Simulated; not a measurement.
# Computing U for Gd in GdPd3

Wanted: U for Gd in GdPd3 without fitting to experiment, with its cost and its spread between recipes.

Program: an electronic-structure code. Level of theory: functionals named at each step; plane waves, U on orthogonalised atomic orbitals unless named otherwise, collinear spin, no spin–orbit coupling. Results are calculated unless marked as measured.

Report form: the programs' logs are mostly left out.

The database entry behind the starting cell differs from later determinations by our own check (about 0.3 % short), so it need not match the best structure at ambient conditions.

### Step 1. The starting structure

The structure is cubic, space group Pm-3m (No. 221). The conventional cell has a = 4.080 Å, b = 4.080 Å, c = 4.080 Å, α = 90.00°, β = 90.00°, γ = 90.00°. Gd has 12 Pd at 2.88 Å nearest. Pd has 4 Gd at 2.88 Å and 8 Pd at 2.88 Å nearest. Farther neighbours are not listed.

### Step 2. The magnetic state

The response depends on the magnetic state, so a state is chosen first, with a typed U.

3 starts were run under PBE with U = 6.12 eV on Gd f, ortho-atomic projectors; the lowest per atom is taken, and its run is shown. Energies are taken at zero occupation width; by the printed free energies another start would be lowest, so the choice is not firm.

input.yaml

```yaml
crystal:
  lattice:
    - [4.08, 0.0, 0.0]
    - [0.0, 4.08, 0.0]
    - [0.0, 0.0, 4.08]
  atoms:
    - { symbol: Gd, position: [0.0, 0.0, 0.0], spin: 7.0 }
    - { symbol: Pd, position: [0.0, 0.5, 0.5] }
    - { symbol: Pd, position: [0.5, 0.0, 0.5] }
    - { symbol: Pd, position: [0.5, 0.5, 0.0] }
magnetization:
  spin_polarized: true
kpoints:
  mp_grid: { grid: [10, 10, 10] }
hamiltonian:
  xc: pbe
  hubbard:
    sites: [{ species: Gd, l: f, u_eff: 6.12 }]
    projectors: ortho-atomic
scf:
  occupations: { method: fermi_dirac, width: 0.1 }
output:
  eigenvalues: true
```

On the command line:

```
$ dft run input.yaml --threads 4 --pin off --max-ram 8192MiB --backend cpu --events-out ev --progress --plain --runs-dir out
```

Wall time 9.3 s (4 threads of Arm Neoverse V1, shared host); peak memory 0.68 GiB.

| start | atoms | final state | energy (meV an atom) |
| --- | --- | --- | --- |
| parallel + | 4 | ferromagnetic | 0.0 |
| compensated q=(0,0,1/2) +− | 8 | antiferromagnetic | 0.6 |
| compensated q=(1/2,1/2,1/2) +− | 8 | antiferromagnetic | 0.6 |

Spin moment in the sphere by atom:

| atom | spin moment in the sphere (μB) |
| --- | --- |
| Gd1 | 7.03 |
| Pd2 | -0.03 |
| Pd3 | -0.03 |
| Pd4 | -0.03 |

Spin density of the compensated q=(0,0,1/2) +− start:

Spin density in the ac plane at fractional y = 0.000, with atoms of Gd and Pd within 0.2 Å of it.

Values in e/Å³, 24 rows by 14 columns, each cell a mean:
```
 10   6   1   0   0   0   0   0   0   0   0   0   3   7
  2   1   0   0   0   0   0   0   0   0   0   0   1   2
  0   0   0   0   0   0   0   0   0   0   0   0   0   0
  0   0   0   0   0   0   0   0   0   0   0   0   0   0
  0   0   0   0   0   0   0   0   0   0   0   0   0   0
  0   0   0   0   0   0   0   0   0   0   0   0   0   0
  0   0   0   0   0   0   0   0   0   0   0   0   0   0
  0   0   0   0   0   0   0   0   0   0   0   0   0   0
  0   0   0   0   0   0   0   0   0   0   0   0   0   0
 -1   0   0   0   0   0   0   0   0   0   0   0   0  -1
 -6  -4  -1   0   0   0   0   0   0   0   0   0  -2  -5
-13  -8  -2   0   0   0   0   0   0   0   0   0  -4 -10
-10  -6  -1   0   0   0   0   0   0   0   0   0  -3  -7
 -2  -1   0   0   0   0   0   0   0   0   0   0  -1  -2
  0   0   0   0   0   0   0   0   0   0   0   0   0   0
  0   0   0   0   0   0   0   0   0   0   0   0   0   0
  0   0   0   0   0   0   0   0   0   0   0   0   0   0
  0   0   0   0   0   0   0   0   0   0   0   0   0   0
  0   0   0   0   0   0   0   0   0   0   0   0   0   0
  0   0   0   0   0   0   0   0   0   0   0   0   0   0
  0   0   0   0   0   0   0   0   0   0   0   0   0   0
  1   1   0   0   0   0   0   0   0   0   0   0   0   1
  6   4   1   0   0   0   0   0   0   0   0   0   2   5
 14   8   2   0   0   0   0   0   0   0   0   0   4  10
```
Columns run along a (4.1 Å), rows up along c (8.2 Å). Atoms in or near the plane, at fractional coordinates: Gd at (0.00, 0.00), Gd at (0.00, 0.50), Pd at (0.50, 0.25), Pd at (0.50, 0.75).

### Step 3. PBE

A run without U, to see what the plain functional makes of this start.

input.yaml, the sections that differ from step 2:

```yaml
crystal:
  lattice:
    - [4.08, 0.0, 0.0]
    - [0.0, 4.08, 0.0]
    - [0.0, 0.0, 4.08]
  atoms:
    - { symbol: Gd, position: [0.0, 0.0, 0.0], spin: 7.7 }
    - { symbol: Pd, position: [0.0, 0.5, 0.5] }
    - { symbol: Pd, position: [0.5, 0.0, 0.5] }
    - { symbol: Pd, position: [0.5, 0.5, 0.0] }
hamiltonian:
  xc: pbe
# magnetization, kpoints, scf, output: as in step 2
```

The job ended after 11 s (4 threads; peak memory 0.62 GiB).

This step gave:

```yaml
magnetization: 7.07 μB
final_state: ferromagnetic
largest_moment: 6.93 μB
```

### Step 4. PBE, one cell

The cheapest recipe shifts the site in the one cell.

Edit input.yaml of step 3 so:

```diff
@@ -13,5 +13,8 @@
 kpoints:
-  mp_grid: { grid: [10, 10, 10] }
+  mp_grid: { grid: [7, 7, 7] }
 hamiltonian:
   xc: pbe
+  hubbard:
+    sites: [{ species: Gd, l: f, u_eff: linear-response }]
+    projectors: ortho-atomic
 scf:
```

Wall time 16 s (4 threads); peak memory 0.52 GiB.

Bare and screened response, and U:

| site | electrons | χ₀ (1/eV) | χ (1/eV) | U (eV) |
| --- | --- | --- | --- | --- |
| Gd1 | 7.147 | -0.08902 | -0.06734 | 3.62 |

For Gd1 the on-site elements alone give 1/χ₀ − 1/χ = 3.62 eV, the inverses of the full matrices 3.62 eV, and the program reports 3.62 eV. The state, moments and gap printed next belong to the closing SCF at this U.

Read from the output:

```yaml
magnetization: 7.073 μB
final_state: ferromagnetic
largest_moment: 7.003 μB
```

U on Gd is 3.62 eV. All images of the site are shifted together here, so the value is not converged.

### Step 5. PBE, q-mesh 2×2×2

A mesh of wavevectors stands for a supercell in which the shifted site is farther from its images.

Edit input.yaml of step 4 so:

```diff
@@ -13,3 +13,3 @@
 kpoints:
-  mp_grid: { grid: [7, 7, 7] }
+  mp_grid: { grid: [8, 8, 8] }
 hamiltonian:
@@ -19,2 +19,3 @@
     projectors: ortho-atomic
+    lr: { qmesh: [2, 2, 2] }
 scf:
```

Wall time 1.8 min (4 threads); peak memory 1 GiB.

The response of each shell:

| site | electrons | χ₀ (1/eV) | χ (1/eV) | U (eV) |
| --- | --- | --- | --- | --- |
| Gd1 | 7.148 | -0.08975 | -0.06731 | 3.71 |

For Gd1 the on-site elements alone give 1/χ₀ − 1/χ = 3.71 eV, the inverses of the full matrices 3.71 eV, and the program reports 3.71 eV. The state, moments and gap printed next belong to the closing SCF at this U.

Numbers from this step:

```
magnetization  : 7.057 μB
final state    : ferromagnetic
largest moment : 7.002 μB
```

U on Gd is 3.71 eV here against 3.62 eV (+3 %) in the run that differs in the way the response is sampled and in its k-mesh (PBE, one cell), at 6.9 times its CPU time. Only one of the two values carries the program's interpolation, which is part of the difference.

### Step 6. PBE, one cell

This input is changed on purpose, to see how the response run answers a poor choice.

Edit input.yaml of step 5 so:

```diff
@@ -13,3 +13,3 @@
 kpoints:
-  mp_grid: { grid: [8, 8, 8] }
+  mp_grid: { grid: [10, 10, 10] }
 hamiltonian:
@@ -19,5 +19,6 @@
     projectors: ortho-atomic
-    lr: { qmesh: [2, 2, 2] }
+    lr: { d_alpha: 1.0 }
 scf:
   occupations: { method: fermi_dirac, width: 0.1 }
+  max_iter: 100
 output:
```

The job ended after 75 s (4 threads; peak memory 0.71 GiB).

The cycle converged. A setting was moved off its sound value on purpose, so this run is a test.

The fault put into the input: a perturbation far outside the linear range.

It printed U = 3.74 eV for Gd, from a second pass in which the program cut the shift to 0.25 eV.

### Step 7. PBE, shifted q-mesh 2×2×2

A mesh of wavevectors stands for a supercell in which the shifted site is farther from its images; shifted off q = 0, it leaves out the wavevector at which all images move together.

input.yaml, the sections that differ from step 6:

```yaml
kpoints:
  mp_grid: { grid: [8, 8, 8] }
hamiltonian:
  xc: pbe
  hubbard:
    sites: [{ species: Gd, l: f, u_eff: linear-response }]
    projectors: ortho-atomic
    lr: { qmesh: [2, 2, 2], qmesh_shift: [0.5, 0.5, 0.5] }
scf:
  occupations: { method: fermi_dirac, width: 0.1 }
# crystal, magnetization, output: as in step 6
```

Wall time 74 s (4 threads); peak memory 1.4 GiB.

Bare and screened response, and U:

| site | electrons | χ₀ (1/eV) | χ (1/eV) | U (eV) |
| --- | --- | --- | --- | --- |
| Gd1 | 7.148 | -0.08975 | -0.06731 | 3.71 |

For Gd1 the on-site elements alone give 1/χ₀ − 1/χ = 3.71 eV, the inverses of the full matrices 3.71 eV, and the program reports 3.71 eV. The state, moments and gap printed next belong to the closing SCF at this U.

Read from the output:

```yaml
magnetization: 7.057 μB
final_state: ferromagnetic
largest_moment: 7.002 μB
```

U on Gd is 3.71 eV here against 3.71 eV (+0.0 %) in the run that differs in the way the response is sampled alone (PBE, q-mesh 2×2×2), at 0.69 times its CPU time. Only one of the two values carries the program's interpolation, which is part of the difference.

### Step 8. PBE, one cell, self-consistent

The one-shot value comes from a state without U, which may be far from the corrected one. Cycling feeds each U back until it stands.

input.yaml, the sections that differ from step 7:

```yaml
kpoints:
  mp_grid: { grid: [7, 7, 7] }
hamiltonian:
  xc: pbe
  hubbard:
    sites: [{ species: Gd, l: f, u_eff: self-consistent }]
    projectors: ortho-atomic
    lr: { max_cycles: 12 }
# crystal, magnetization, scf, output: as in step 7
```

Run time: 53 s. Hardware: 4 threads; peak memory 0.52 GiB.

U by cycle:

| cycle | U put in (eV) | largest change (eV) |
| --- | --- | --- |
| 1 | 0 | 3.6 |
| 2 | 3.62 | 1.3 |
| 3 | 2.31 | 0.48 |
| 4 | 2.79 | 0.17 |
| 5 | 2.62 | 0.063 |
| 6 | 2.69 | 0.024 |
| 7 | 2.66 | 0.0088 |

The response of each shell:

| site | electrons | χ₀ (1/eV) | χ (1/eV) | U (eV) |
| --- | --- | --- | --- | --- |
| Gd1 | 7.085 | -0.03925 | -0.03552 | 2.67 |

For Gd1 the on-site elements alone give 1/χ₀ − 1/χ = 2.67 eV, the inverses of the full matrices 2.67 eV, and the program reports 2.67 eV. The state, moments and gap printed next belong to the closing SCF at this U.

Read from the output:

```yaml
magnetization: 7.068 μB
final_state: ferromagnetic
largest_moment: 6.99 μB
```

U on Gd is 2.67 eV here against 3.62 eV (-26 %) in the run that differs in self-consistency alone (PBE, one cell), at 3.3 times its CPU time. Both come from one cell, whose images are shifted too.

### Step 9. PBE, q-mesh 2×2×2, atomic projectors

The orbitals on which electrons are counted define U, so another set of projectors gives another number.

input.yaml, the sections that differ from step 8:

```yaml
kpoints:
  mp_grid: { grid: [8, 8, 8] }
hamiltonian:
  xc: pbe
  hubbard:
    sites: [{ species: Gd, l: f, u_eff: linear-response }]
    projectors: atomic
    lr: { qmesh: [2, 2, 2] }
# crystal, magnetization, scf, output: as in step 8
```

Wall time 1.8 min (4 threads); peak memory 1.1 GiB; 7 min of CPU time.

Bare and screened response, and U:

| site | electrons | χ₀ (1/eV) | χ (1/eV) | U (eV) |
| --- | --- | --- | --- | --- |
| Gd1 | 7.178 | -0.1006 | -0.07561 | 3.29 |

For Gd1 the on-site elements alone give 1/χ₀ − 1/χ = 3.29 eV, the inverses of the full matrices 3.29 eV, and the program reports 3.29 eV. The state, moments and gap printed next belong to the closing SCF at this U.

This step gave:

- magnetization: 7.057 μB
- final state: ferromagnetic
- largest moment: 7 μB

U on Gd is 3.29 eV here against 3.71 eV (-11 %) in the run that differs in the projectors alone (PBE, q-mesh 2×2×2), at 1.0 times its CPU time.

### Step 10. PBE, supercell ×2

An explicit supercell repeats the cell in place of a mesh of wavevectors.

Edit input.yaml of step 9 so:

```diff
@@ -18,4 +18,4 @@
     sites: [{ species: Gd, l: f, u_eff: linear-response }]
-    projectors: atomic
-    lr: { qmesh: [2, 2, 2] }
+    projectors: ortho-atomic
+    lr_supercell: 2
 scf:
```

Run time: 14 min. Hardware: 4 threads; peak memory 7 GiB; 55 min of CPU time.

The result:

| site | electrons | U (eV) |
| --- | --- | --- |
| Gd1 | 7.148 | 3.72 |

Read from the output:

* magnetization: 7.057 μB
* final state: ferromagnetic
* largest moment: 7.002 μB

U on Gd is 3.72 eV here against 3.71 eV (+0.1 %) in the run that differs in the way the response is sampled alone (PBE, shifted q-mesh 2×2×2), at 12 times its CPU time. Only one of the two values carries the program's interpolation, which is part of the difference.

### Step 11. PBE, q-mesh 2×2×2, self-consistent

Edit input.yaml of step 10 so:

```diff
@@ -17,5 +17,5 @@
   hubbard:
-    sites: [{ species: Gd, l: f, u_eff: linear-response }]
+    sites: [{ species: Gd, l: f, u_eff: self-consistent }]
     projectors: ortho-atomic
-    lr_supercell: 2
+    lr: { qmesh: [2, 2, 2], max_cycles: 10 }
 scf:
```

Elapsed: 11 min, on 4 threads; peak memory 1.2 GiB.

U by cycle:

| cycle | U put in (eV) | largest change (eV) |
| --- | --- | --- |
| 1 | 0 | 3.7 |
| 2 | 3.71 | 1.3 |
| 3 | 2.41 | 0.48 |
| 4 | 2.88 | 0.17 |
| 5 | 2.71 | 0.064 |
| 6 | 2.77 | 0.023 |
| 7 | 2.75 | 0.0085 |

Site by site:

| site | electrons | χ₀ (1/eV) | χ (1/eV) | U (eV) |
| --- | --- | --- | --- | --- |
| Gd1 | 7.084 | -0.03866 | -0.03494 | 2.76 |

For Gd1 the on-site elements alone give 1/χ₀ − 1/χ = 2.76 eV, the inverses of the full matrices 2.76 eV, and the program reports 2.76 eV. The state, moments and gap printed next belong to the closing SCF at this U.

Numbers from this step:

| Property | Result |
| --- | --- |
| magnetization | 7.054 μB |
| final state | ferromagnetic |
| largest moment | 6.988 μB |

U on Gd is 2.76 eV here against 3.71 eV (-26 %) in the run that differs in self-consistency alone (PBE, q-mesh 2×2×2), at 5.9 times its CPU time.

### Step 12. Comparison

| run | k-mesh | state of the response | U(Gd) (eV) | largest moment at that U (μB) | CPU time |
| --- | --- | --- | --- | --- | --- |
| PBE | 10×10×10 | - | 0 | 6.93 | 36 s |
| PBE, one cell | 7×7×7 | chosen order | 3.62 | 7.00 | 61 s |
| PBE, q-mesh 2×2×2 | 8×8×8 | chosen order | 3.71 | 7.00 | 7 min |
| PBE, shifted q-mesh 2×2×2 | 8×8×8 | chosen order | 3.71 | 7.00 | 4.8 min |
| PBE, one cell, self-consistent | 7×7×7 | chosen order | 2.67 | 6.99 | 3.3 min |
| PBE, q-mesh 2×2×2, atomic projectors | 8×8×8 | chosen order | 3.29 | 7.00 | 7 min |
| PBE, supercell ×2 | 8×8×8 | chosen order | 3.72 | 7.00 | 55 min |
| PBE, q-mesh 2×2×2, self-consistent | 8×8×8 | chosen order | 2.76 | 6.99 | 41 min |

### Step 13. What came out

| Item | Value |
| --- | --- |
| U(Gd), one-shot value on the finest mesh | 3.71 eV |
| U(Gd), self-consistent (q-mesh 2×2×2) | 2.76 eV |
| range of U(Gd) over these recipes | 2.67 to 3.72 eV |

In words: Linear response puts U for Gd in GdPd3 at 3.7 eV (PBE, shifted q-mesh 2×2×2), and the recipes tried spread from 2.7 to 3.7 eV. The cheapest one-shot value (PBE, one cell) is 3.62 eV and that on the finest mesh (PBE, shifted q-mesh 2×2×2) 3.71 eV, -3 % apart, at 4.8 times the CPU time. Iterating U to self-consistency took 7 cycles and ends at 2.76 eV, against 3.71 eV in one shot on the same sampling. The magnetic states on which the responses were measured: chosen order; 3 starts finished among the 3 run to choose the order.

1 further run of the session is left out of this account and of its counts and ranges: runs hit by known faults of a program or its files, repeats, responses too ill-conditioned to give a U, cells squeezed past sense, harmless faults, or fits whose shells could not be counted again from the structure.

[Logs and program files are shortened in this print: banners, set-up blocks, solver, clock and traceback lines can be left out without a mark of their own.]

[Logs are printed without paths, hosts, clocks, repeated set-up lines and the standing remarks that a program may print on its own settings, such as how far it seeks lower states.]

[Hosts, paths, dates, database ids (printed as entryN), source tags and the programs' standing remarks are cut or masked in the printed files.]

[Where a cell is said to come from a database of computed structures, the database is the Materials Project.]
